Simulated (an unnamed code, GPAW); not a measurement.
# BaRuS3 (model structure): what the settings do to the optical spectrum

Aim: to see which settings the spectrum of BaRuS3 (model structure) depends on. The cell was made here by substitution or stacking, whether or not such a phase is known. It was built so: All Fe replaced by Ru and O replaced by S in the Pm-3m structure of BaFeO3. The cell is first relaxed with the unnamed code.

Method: DFT, revPBE, plane-wave PAW (GPAW data sets), scalar-relativistic, RPA, optical limit, in GPAW 26.7.0.

### 1. The starting structure

The structure is cubic, space group Pm-3m (No. 221). Conventional cell: a = 4.890 Å, b = 4.890 Å, c = 4.890 Å, α = 90.00°, β = 90.00°, γ = 90.00°. Nearest to Ba lie 12 S at 3.46 Å. Nearest to Ru lie 6 S at 2.44 Å. Nearest to S lie 2 Ru at 2.44 Å and 4 Ba at 3.46 Å. All Fe replaced by Ru and O replaced by S in the Pm-3m structure of BaFeO3. Farther neighbours and most contacts between anions are not listed.

### 2. Relaxation

Spectra hang on bond lengths, so the cell is first brought to its minimum.

This step: DFT, revPBE, plane-wave PAW, default files, scalar-relativistic, relaxation (unnamed code).

The input, input.yaml:

```yaml
crystal:
  lattice:
    - [4.88964771, 0.0, 0.0]
    - [0.0, 4.88964771, 0.0]
    - [0.0, 0.0, 4.88964771]
  atoms:
    - { symbol: Ba, position: [0.0, 0.0, 0.0] }
    - { symbol: Ru, position: [0.5, 0.5, 0.5] }
    - { symbol: S, position: [0.5, 0.0, 0.5] }
    - { symbol: S, position: [0.0, 0.5, 0.5] }
    - { symbol: S, position: [0.5, 0.5, 0.0] }
kpoints:
  mp_grid: { grid: [5, 5, 5] }
scf:
  occupations: { method: fermi_dirac, width: 0.05 }
hamiltonian:
  xc: revpbe
output:
  forces: true
  stress: true
  write_density: true
  write_potential: true
  elf: true
  volumetric_format: npy
relax:
  f_tol: 0.02
  max_steps: 50
  cell: {}
```

The run is started by

```bash
$ dft run input.yaml --threads 1 --pin off --max-ram 4096MiB --backend cpu --events-out ev --progress --plain --runs-dir out
```

Numbers of over 12 decimals in the logs are rounded to 6 here.

What it wrote:

```text
Engine: dft, aarch64-unknown-linux-gnu
Pseudopotentials: kind: paw
Pseudopotential: Ba, paw, valence charge 10, recommended cutoff 420 eV (normal), Ba.paw
Pseudopotential: Ru, paw, valence charge 16, recommended cutoff 420 eV (normal), Ru.paw
Pseudopotential: S, paw, valence charge 6, recommended cutoff 420 eV (normal), S.paw
Functional definition: revPBE
  parameter kappa = 1.245
[...]
F+E_penalty+E_count = -14557.42788285 eV   max|allowed force component| = 1.501e-29 eV/Å   (the final SCF, on the basis selected at the relaxed cell)
  cell:  # Å, volume = 111.4555 Å³
    - [4.812460, 0, 0]
    - [0, 4.812460, 0]
    - [0, 0, 4.812460]
  atoms:
    - { symbol: Ba, position: [0, 0, 0] }
    - { symbol: Ru, position: [0.5, 0.5, 0.5] }
    - { symbol: S, position: [0.5, 0, 0.5] }
    - { symbol: S, position: [0, 0.5, 0.5] }
    - { symbol: S, position: [0.5, 0.5, 0] }
[key lines of the parts left out:]
SCF converged after 9 iterations
Free energy (F): -14557.427883 eV
Fermi energy:    9.126237 eV
P = ⅓ Tr σ = 0.0095 GPa (0.095 kbar)
```

Wall time 12 s (1 thread of Arm Neoverse V1, shared host); peak memory 0.39 GiB.

Step by step:

```tsv
step	energy less that of the first step (eV)	largest force component (eV/Å)	pressure (GPa)	volume (Å³)
1	0.0000	0.0000	-3.10	116.90
2	-0.0554	0.0000	-0.06	111.55
3	-0.0555	0.0000	0.01	111.46
4*	-0.0550	0.0000	0.01	111.46
```

Relaxation steps marked * repeat the geometry before them on a plane-wave basis chosen anew for their cell, so energy and pressure can jump there.

The run keeps the 48 symmetry operations that it works with, so distortions that break them were not tested.

```tsv
conventional cell, symmetrised	before	after	change
a (Å)	4.890	4.812	-1.6 %
b (Å)	4.890	4.812	-1.6 %
c (Å)	4.890	4.812	-1.6 %
volume (Å³/atom)	23.38	22.29	-4.7 %
```

The relaxed structure:

```
Ba Ru S
1.0
     4.81246    0.00000    0.00000
     0.00000    4.81246    0.00000
     0.00000    0.00000    4.81246
Ba Ru S
1 1 3
Direct
  0.00000 0.00000 0.00000
  0.50000 0.50000 0.50000
  0.50000 0.00000 0.50000
  0.00000 0.50000 0.50000
  0.50000 0.50000 0.00000
```

The relaxation ends with a pressure of 0.01 GPa.

### 3. Ground state

First the ground state: is it a metal or has it a gap?

This step: DFT, revPBE, plane-wave PAW (GPAW data sets), scalar-relativistic, ground state (GPAW 26.7.0).

The input, gs.py:

```python
from ase import Atoms
from ase.dft.bandgap import bandgap
from gpaw import GPAW, PW, FermiDirac

atoms = Atoms(['Ba', 'Ru', 'S', 'S', 'S'],
              cell=[[4.812460377700, 0.000000000000, 0.000000000000],
                    [0.000000000000, 4.812460377700, 0.000000000000],
                    [0.000000000000, 0.000000000000, 4.812460377700]],
              scaled_positions=[[0.000000000000, 1.000000000000, 1.000000000000],
                                [0.500000000000, 0.500000000000, 0.500000000000],
                                [0.500000000000, 0.000000000000, 0.500000000000],
                                [1.000000000000, 0.500000000000, 0.500000000000],
                                [0.500000000000, 0.500000000000, 0.000000000000]],
              pbc=[True, True, True])
atoms.calc = GPAW(mode=PW(400), xc='revPBE', kpts={'size': (5, 5, 5), 'gamma': True},
                  occupations=FermiDirac(0.05), maxiter=150, txt='gs.txt')
print('energy (eV)', atoms.get_potential_energy())
print('Fermi level (eV)', atoms.calc.get_fermi_level())
print('valence electrons', atoms.calc.get_number_of_electrons())
print('gap (eV)', bandgap(atoms.calc, output=None)[0])
print('direct gap (eV)', bandgap(atoms.calc, direct=True, output=None)[0])
atoms.calc.write('gs.gpw')
```

The run is started by

```bash
$ OMP_NUM_THREADS=1 python gs.py
```

What it wrote:

```text
__  _  _
 | _ |_)|_||  |
 |__||  | ||/\| - 26.7.0

Versions:
  Python: 3.12.14
  ASE:    3.29.0
  Numpy:  2.5.5
  Scipy:  1.18.1
  Libxc:  7.0.0

Input parameters:
  mode=PW(ecut=400.0),
  kpts=MonkhorstPack(size=(5, 5, 5), gamma=True),
  maxiter=150,
  occupations=Occupations(name='fermi-dirac', width=0.05, fixmagmom=False),
  xc=XC(name='revPBE')

Diagonalizing LCAO Hamiltonian
Converting LCAO to pw mode
[...]
| band index |      eig [eV] | occ [0-2] |
|          0 |       -65.947 |     2.000 |
|        ... |               |           |
|         17 |         5.736 |     2.000 |
|         18 |         5.736 |     2.000 |
[...]
|         28 |        11.417 |     0.000 |
|         29 |        12.770 |     0.000 |

No gap
No difference between direct/indirect transitions

--- standard output ---
energy (eV) -25.328988
Fermi level (eV) 7.075853
valence electrons 44.0
gap (eV) 0.0
direct gap (eV) 0.0
[key lines of the parts left out:]
Converged in 10 steps
Free energy:     -25.377690
dipole moment: (-44.553909, -44.553909, -44.553909)  # |e|*Ang
```

Read-outs, printed or worked out from the files:

| Quantity | Value |
| --- | --- |
| energy | -25.33 eV |
| Fermi energy | 7.076 eV |
| electrons | 44 |

There are states at the Fermi level within the smearing, so the occupations stay smeared and the carriers get a Drude term.

### 4. Bands for the response

At the fixed density, many empty bands are solved on the mesh of the response, since the spectrum sums over them.

This step: DFT, revPBE, plane-wave PAW (GPAW data sets), scalar-relativistic, bands at fixed density (GPAW 26.7.0).

The input, nscf.py:

```python
from ase.dft.bandgap import bandgap
from gpaw import GPAW, FermiDirac

calc = GPAW('gs.gpw').fixed_density(kpts={'size': (8, 8, 8), 'gamma': True}, nbands=65, convergence={'bands': 59},
                                    occupations=FermiDirac(0.05), txt='nscf.txt')
print('gap (eV)', bandgap(calc, output=None)[0])
print('direct gap (eV)', bandgap(calc, direct=True, output=None)[0])
print('top band over the Fermi level (eV)', min(calc.get_eigenvalues(kpt=k)[58] for k in range(len(calc.get_ibz_k_points()))) - calc.get_fermi_level())
calc.write('full.gpw', mode='all')
```

The run is started by

```bash
$ OMP_NUM_THREADS=1 python nscf.py
```

What it wrote:

```text
Diagonalizing LCAO Hamiltonian
Converting LCAO to pw mode
convergence criteria:
- Maximum integral of absolute [eigenst]ate change: 4e-08 eV^2 / valence electron
maximum number of iterations: 150

SCF iterations
|iter     |      energy | eigst |  dens |
|iter:   1||             | +3.20 |       |
|iter:   2||             | +2.07 |       |
|iter:   3||             | +0.98 |       |
[...]
|iter:  17||             | -7.11 |       |
|iter:  18||             | -7.38 |       |
|iter:  19||             | -7.63c|       |
SCF steps: 19
  __  _  _
 | _ |_)|_||  |
 |__||  | ||/\| - 26.7.0

Versions:
  Python: 3.12.14
  ASE:    3.29.0
  Numpy:  2.5.5
  Scipy:  1.18.1
  Libxc:  7.0.0

Input parameters:
  mode=PW(ecut=400.0),
  convergence={'bands': 59},
  gpts=array([24, 24, 24]),
  kpts=MonkhorstPack(size=(8, 8, 8), gamma=True),
  maxiter=150,
  nbands=65,
  occupations=Occupations(name='fermi-dirac', width=0.05, fixmagmom=False),
  parallel={},
  xc=XC(name='revPBE')

--- standard output ---
gap (eV) 0.0
direct gap (eV) 0.0
top band over the Fermi level (eV) 17.977274
```

### 5. Dielectric function, RPA

Local fields let the induced charge screen the field inside the cell, which as a rule lowers ε, most along directions where the density is uneven.

This step: DFT, revPBE, plane-wave PAW (GPAW data sets), scalar-relativistic, RPA, optical limit (GPAW 26.7.0).

The input, df.py:

```python
from gpaw.response.df import DielectricFunction

df = DielectricFunction('full.gpw', frequencies={'type': 'nonlinear', 'domega0': 0.03, 'omega2': 8},
                        ecut=80,
                        eta=0.05,
                        nbands=59,
                        rate=0.1,
                        txt='df.txt')
for direction in ['x']:
    df.get_dielectric_function(xc='RPA', direction=direction, filename=f'df_{direction}.csv')
```

The run is started by

```bash
$ OMP_NUM_THREADS=1 python df.py
```

What it wrote:

```text
Using integrator: PointIntegrator
NonLinearFrequencyDescriptor(from 0.000 to 96.040 eV, 537 points)
Nonperiodic BCs:  [False False False]
Using integrator: PointIntegrator
NonLinearFrequencyDescriptor(from 0.000 to 96.040 eV, 537 points)
Nonperiodic BCs:  [False False False]
Using integrator: PointIntegrator

Calculating chi0 body with:
    Ground state adapter containing:
    Number of spins: 1
    Number of kpoints: 512
    Number of irreducible kpoints: 35
    Number of completely occupied states: 17
    Number of partially occupied states: 25

[...]
Integral kind: spectral function wings

Calculating drude chi0 with:
    Number of frequency points:537
    Plasma frequency decay rate: 0.1 eV

    Ground state adapter containing:
    Number of spins: 1
    Number of kpoints: 512
    Number of irreducible kpoints: 35
    Number of completely occupied states: 17
    Number of partially occupied states: 25

Symmetries of q_c:
    Direct symmetries (Uq -> q): 48
    Indirect symmetries (TUq -> q): 0
In total 48 allowed symmetries.

35 groups of equivalent kpoints. 93.1640625% reduction.

Integral kind: intraband
Plasma frequency:
[[3.54+0.j 0.  -0.j 0.  +0.j]
 [0.  +0.j 3.54+0.j 0.  +0.j]
 [0.  +0.j 0.  +0.j 3.54+0.j]]
```

The Im ε, E ∥ x has structure finer than the step of the table below, so its rows give means over 0.5 eV, whole bins alone (the curve runs from 0.305 to 17.9 eV). Peaks (eV: height): 0.85: 19.7, 1.45: 7.51, 2.02: 6.43, 2.59: 12.0, 2.82: 9.43, 4.33: 6.65, 4.84: 7.46.

Sum at mesh points, not converged in k. The Im ε, E ∥ x by photon energy; means over each step:

```tsv
photon energy (eV)	Im ε, E ∥ x
1.0	13.5
1.5	4.79
2.0	4.36
2.5	6.75
3.0	4.94
3.5	2.65
4.0	3.91
4.5	5.18
5.0	5.48
5.5	4.94
6.0	4.42
6.5	3.98
7.0	3.00
7.5	2.99
8.0	2.70
8.5	3.15
9.0	3.53
9.5	3.16
10.0	3.03
10.5	2.56
11.0	2.22
11.5	2.03
12.0	1.93
12.5	1.44
13.0	1.25
13.5	1.03
14.0	1.13
14.5	1.17
15.0	1.15
15.5	1.23
16.0	1.50
16.5	1.43
17.0	1.33
17.5	1.31
```

### 6. Broadening, 0.02 eV

Only the lines' width or shape changes, not the transitions.

Changes to df.py since step 5:

```diff
@@ -4,3 +4,3 @@
                         ecut=80,
-                        eta=0.05,
+                        eta=0.02,
                         nbands=59,
```

The run is started by

```bash
$ OMP_NUM_THREADS=1 python df.py
```

What it wrote:

```text
Using integrator: PointIntegrator
NonLinearFrequencyDescriptor(from 0.000 to 96.040 eV, 537 points)
Nonperiodic BCs:  [False False False]
Using integrator: PointIntegrator
NonLinearFrequencyDescriptor(from 0.000 to 96.040 eV, 537 points)
Nonperiodic BCs:  [False False False]
Using integrator: PointIntegrator

Calculating chi0 body with:
    Ground state adapter containing:
    Number of spins: 1
    Number of kpoints: 512
    Number of irreducible kpoints: 35
    Number of completely occupied states: 17
    Number of partially occupied states: 25

[...]
Integral kind: spectral function wings

Calculating drude chi0 with:
    Number of frequency points:537
    Plasma frequency decay rate: 0.1 eV

    Ground state adapter containing:
    Number of spins: 1
    Number of kpoints: 512
    Number of irreducible kpoints: 35
    Number of completely occupied states: 17
    Number of partially occupied states: 25

Symmetries of q_c:
    Direct symmetries (Uq -> q): 48
    Indirect symmetries (TUq -> q): 0
In total 48 allowed symmetries.

35 groups of equivalent kpoints. 93.1640625% reduction.

Integral kind: intraband
Plasma frequency:
[[3.54+0.j 0.  -0.j 0.  +0.j]
 [0.  +0.j 3.54+0.j 0.  +0.j]
 [0.  +0.j 0.  +0.j 3.54+0.j]]
```

The Im ε has structure finer than the step of the table below, so its rows give means over 0.5 eV, whole bins alone (the curve runs from 0.305 to 17.9 eV). Peaks (eV: height): base run 0.85: 19.7, 1.45: 7.51, 2.02: 6.43, 2.59: 12.0, 2.82: 9.43, 4.33: 6.65, 4.84: 7.46; broadening, 0.02 eV 0.43: 178.

The runs together. Im ε against photon energy; means over each step:

```tsv
photon energy (eV)	base run	broadening, 0.02 eV
1.0	13.5	12.4
1.5	4.79	4.27
2.0	4.36	4.23
2.5	6.75	6.75
3.0	4.94	5.05
3.5	2.65	2.46
4.0	3.91	3.80
4.5	5.18	5.23
5.0	5.48	5.63
5.5	4.94	5.01
6.0	4.42	4.42
6.5	3.98	4.05
7.0	3.00	2.92
7.5	2.99	3.02
8.0	2.70	2.65
8.5	3.15	3.15
9.0	3.53	3.58
9.5	3.16	3.15
10.0	3.03	3.07
10.5	2.56	2.56
11.0	2.22	2.21
11.5	2.03	2.03
12.0	1.93	1.96
12.5	1.44	1.40
13.0	1.25	1.24
13.5	1.03	1.01
14.0	1.13	1.13
14.5	1.17	1.16
15.0	1.15	1.14
15.5	1.23	1.23
16.0	1.50	1.51
16.5	1.43	1.43
17.0	1.33	1.33
17.5	1.31	1.32
```

### 7. One more variant

In this try the input is made faulty on purpose, to show what that does.

Changes to df.py since step 6:

```diff
@@ -4,3 +4,3 @@
                         ecut=80,
-                        eta=0.02,
+                        eta=2.0,
                         nbands=59,
```

The run is started by

```bash
$ OMP_NUM_THREADS=1 python df.py
```

What it wrote:

```text
Using integrator: PointIntegrator
NonLinearFrequencyDescriptor(from 0.000 to 96.040 eV, 537 points)
Nonperiodic BCs:  [False False False]
Using integrator: PointIntegrator
NonLinearFrequencyDescriptor(from 0.000 to 96.040 eV, 537 points)
Nonperiodic BCs:  [False False False]
Using integrator: PointIntegrator

Calculating chi0 body with:
    Ground state adapter containing:
    Number of spins: 1
    Number of kpoints: 512
    Number of irreducible kpoints: 35
    Number of completely occupied states: 17
    Number of partially occupied states: 25

    Linear response parametrization:
    q_c: [0.0, 0.0, 0.0]
    Number of frequency points: 537
    Planewave cutoff: 80.0
    Number of bands: 59
    Number of planewaves: 179
    Broadening (eta): 2.0

Integrating chi0 body.

Symmetries of q_c:
    Direct symmetries (Uq -> q): 48
    Indirect symmetries (TUq -> q): 0
In total 48 allowed symmetries.

35 groups of equivalent kpoints. 93.1640625% reduction.

Integral kind: spectral function

Calculating chi0 optical extensions with:
    Ground state adapter containing:
    Number of spins: 1
    Number of kpoints: 512
    Number of irreducible kpoints: 35
    Number of completely occupied states: 17
    Number of partially occupied states: 25

    Linear response parametrization:
    Number of frequency points: 537
    Planewave cutoff: 80.0
    Number of bands: 59
    Number of planewaves: 179
    Broadening (eta): 2.0
Integrating chi0 head and wings.

Symmetries of q_c:
    Direct symmetries (Uq -> q): 48
    Indirect symmetries (TUq -> q): 0
In total 48 allowed symmetries.

35 groups of equivalent kpoints. 93.1640625% reduction.

Integral kind: spectral function wings

Calculating drude chi0 with:
    Number of frequency points:537
    Plasma frequency decay rate: 0.1 eV

    Ground state adapter containing:
    Number of spins: 1
    Number of kpoints: 512
    Number of irreducible kpoints: 35
    Number of completely occupied states: 17
    Number of partially occupied states: 25

Symmetries of q_c:
    Direct symmetries (Uq -> q): 48
    Indirect symmetries (TUq -> q): 0
In total 48 allowed symmetries.

35 groups of equivalent kpoints. 93.1640625% reduction.

Integral kind: intraband
Plasma frequency:
[[3.54+0.j 0.  -0.j 0.  +0.j]
 [0.  +0.j 3.54+0.j 0.  +0.j]
 [0.  +0.j 0.  +0.j 3.54+0.j]]
```

The run finished. A setting was moved off its sound value on purpose, so it serves as a test and not as the result.

The fault put into the input: a broadening of electronvolts.

The base run's input doesn't have this fault.

The Im ε has structure finer than the step of the table below, so its rows give means over 0.5 eV, whole bins alone (the curve runs from 0.305 to 17.9 eV). Peaks (eV: height): sound run 0.85: 19.7, 1.45: 7.51, 2.02: 6.43, 2.59: 12.0, 2.82: 9.43, 4.33: 6.65, 4.84: 7.46.

The runs together. Table of Im ε by photon energy; means over each step:

```tsv
photon energy (eV)	sound run	this run
1.0	13.5	7.02
1.5	4.79	5.45
2.0	4.36	4.88
2.5	6.75	4.44
3.0	4.94	4.11
3.5	2.65	3.87
4.0	3.91	3.71
4.5	5.18	3.60
5.0	5.48	3.50
5.5	4.94	3.39
6.0	4.42	3.26
6.5	3.98	3.12
7.0	3.00	2.97
7.5	2.99	2.84
8.0	2.70	2.73
8.5	3.15	2.64
9.0	3.53	2.54
9.5	3.16	2.44
10.0	3.03	2.31
10.5	2.56	2.18
11.0	2.22	2.04
11.5	2.03	1.90
12.0	1.93	1.77
12.5	1.44	1.65
13.0	1.25	1.54
13.5	1.03	1.45
14.0	1.13	1.38
14.5	1.17	1.33
15.0	1.15	1.30
15.5	1.23	1.27
16.0	1.50	1.24
16.5	1.43	1.22
17.0	1.33	1.18
17.5	1.31	1.15
```

### 8. Fewer bands

Transitions reach only as high as the empty bands summed, and the bands left out also lower the static response.

Changes to df.py since step 7:

```diff
@@ -4,4 +4,4 @@
                         ecut=80,
-                        eta=2.0,
-                        nbands=59,
+                        eta=0.05,
+                        nbands=34,
                         rate=0.1,
```

The run is started by

```bash
$ OMP_NUM_THREADS=1 python df.py
```

What it wrote:

```text
Using integrator: PointIntegrator
NonLinearFrequencyDescriptor(from 0.000 to 84.484 eV, 525 points)
Nonperiodic BCs:  [False False False]
Using integrator: PointIntegrator
NonLinearFrequencyDescriptor(from 0.000 to 84.484 eV, 525 points)
Nonperiodic BCs:  [False False False]
Using integrator: PointIntegrator

Calculating chi0 body with:
    Ground state adapter containing:
    Number of spins: 1
    Number of kpoints: 512
    Number of irreducible kpoints: 35
    Number of completely occupied states: 17
    Number of partially occupied states: 25

[...]
Integral kind: spectral function wings

Calculating drude chi0 with:
    Number of frequency points:525
    Plasma frequency decay rate: 0.1 eV

    Ground state adapter containing:
    Number of spins: 1
    Number of kpoints: 512
    Number of irreducible kpoints: 35
    Number of completely occupied states: 17
    Number of partially occupied states: 25

Symmetries of q_c:
    Direct symmetries (Uq -> q): 48
    Indirect symmetries (TUq -> q): 0
In total 48 allowed symmetries.

35 groups of equivalent kpoints. 93.1640625% reduction.

Integral kind: intraband
Plasma frequency:
[[3.54+0.j 0.  -0.j 0.  +0.j]
 [0.  +0.j 3.54+0.j 0.  +0.j]
 [0.  +0.j 0.  +0.j 3.54+0.j]]
```

The runs together. Table of Im ε by photon energy; read off at these points:

```tsv
photon energy (eV)	base run	fewer bands
0.50	78.4	78.4
0.85	19.5	19.5
1.00	14.6	14.6
1.50	6.42	6.39
2.00	5.82	5.67
2.50	7.28	7.01
2.59	11.8	11.5
2.82	9.42	9.33
3.00	3.46	3.46
3.50	2.40	2.40
4.00	4.11	4.05
4.50	4.01	3.98
4.84	7.46	7.43
5.00	5.18	5.18
5.50	4.32	4.30
6.00	4.08	4.14
6.50	3.58	3.72
7.00	3.00	3.15
7.50	2.92	3.08
8.00	2.68	-
8.50	3.07	-
9.00	3.56	-
9.50	2.92	-
10.00	2.87	-
10.50	2.45	-
11.00	2.18	-
11.50	2.01	-
12.00	1.91	-
12.50	1.42	-
13.00	1.21	-
13.50	0.941	-
14.00	1.16	-
14.50	1.18	-
15.00	1.19	-
15.50	1.23	-
16.00	1.52	-
16.50	1.44	-
17.00	1.33	-
17.50	1.38	-
```

### 9. Results

In words: The carriers' damping of 0.1 eV is typed, not computed; it shapes the response at the lowest energies. The run has no spin polarisation; magnetic order or correlation, untested here, could change the spectrum. Spin-orbit coupling is left out although heavy atoms are present. The curves end at 18 eV, about where the summed bands run out. In this version of GPAW the matrix elements of the optical limit are incomplete, which can lower ε − 1 by up to a tenth where first-row anions or d states rule, and shift it by more in d metals. GPAW's carrier term has the form −ωp²/(ω + i·rate)², which damps like twice the rate and fails at low energy, so the curves leave the lowest energies out. In the base run the sum runs over mesh points 0.16 Å⁻¹ apart with no interpolation, so peaks are partly noise of the mesh, and the Drude plasma energy, a sum over the Fermi surface, isn't converged.

[Machine, clock and banner lines and Python warnings are left out of the logs.]

[Logs are printed without paths, hosts, clocks, repeated set-up lines and the standing remarks that a program may print on its own settings, such as how far it seeks lower states.]

[Hosts, paths, dates, database ids (printed as entryN), source tags and the programs' standing remarks are cut or masked in the printed files.]
